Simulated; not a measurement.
Entries from a set of simulations; values are calculated unless marked as measured.

```
! title: GaP (F-43m): phonons and vibrational spectra
! method: DFT PBE, scalar-relativistic, plane waves, PAW; PAW set soft_1
! program: unnamed code
! settings of one run: cutoff 420 eV, 12×12×12 k-mesh, 4×4×4 q-mesh, fixed occupations, PAW set soft 1
! cost: 7 runs, 3.3 min in all on 4 threads of Intel Xeon Platinum 8488C (Sapphire Rapids), shared host (the runs of this entry)
! notes: The program’s warnings: phonon interpolation lacks quadrupole term. The program warns that the interpolation holds no quadrupole term, so branches close to Γ can be off in this crystal. With the macroscopic field of the longitudinal modes the top of the zone-centre spectrum lies at 379 cm⁻¹, against 345 cm⁻¹ without it. With the field response the log warns that the k mesh is coarse for the force constants too, so the frequencies may not be converged. These are harmonic frequencies at zero temperature: anharmonic shifts, linewidths and thermal expansion are left out.
! space group after relaxation (within 0.01 Å): F-43m
! volume per atom: 20.9 Å³
! gap on the k-mesh: 1.58 eV
! highest optical mode at the zone centre (no LO-TO term): 345 cm⁻¹
! top of the zone-centre spectrum with the field: 379 cm⁻¹
! lowest optical zone-centre mode: 345 cm⁻¹
! mean high-frequency dielectric constant: 10.6
! mean static dielectric constant: 12.9
! largest Born charge (third of the trace): 2.20 e
! lowest mode on the q mesh (acoustic modes at Γ apart): 65.9 cm⁻¹
! highest frequency on the path or at a solved wavevector: 379 cm⁻¹
! zero-point energy per atom: 44.4 meV
! heat capacity at 300 K: 22.0 J/(mol atoms K)
! vibrational entropy at 300 K: 26.8 J/(mol atoms K)
! Debye temperature (second moment): 491 K
! imaginary modes on the 4×4×4 q mesh: none
CELL_PARAMETERS angstrom
0.00000 2.75326 2.75326
2.75326 0.00000 2.75326
2.75326 2.75326 0.00000
ATOMIC_POSITIONS crystal
Ga 0.00000 0.00000 0.00000
P 0.25000 0.25000 0.25000
```

[Logs are printed without paths, hosts, clocks, repeated set-up lines and the standing remarks that a program may print on its own settings, such as how far it seeks lower states.]

[Hosts, paths, dates, database ids (printed as entryN), source tags and the programs' standing remarks are cut or masked in the printed files.]
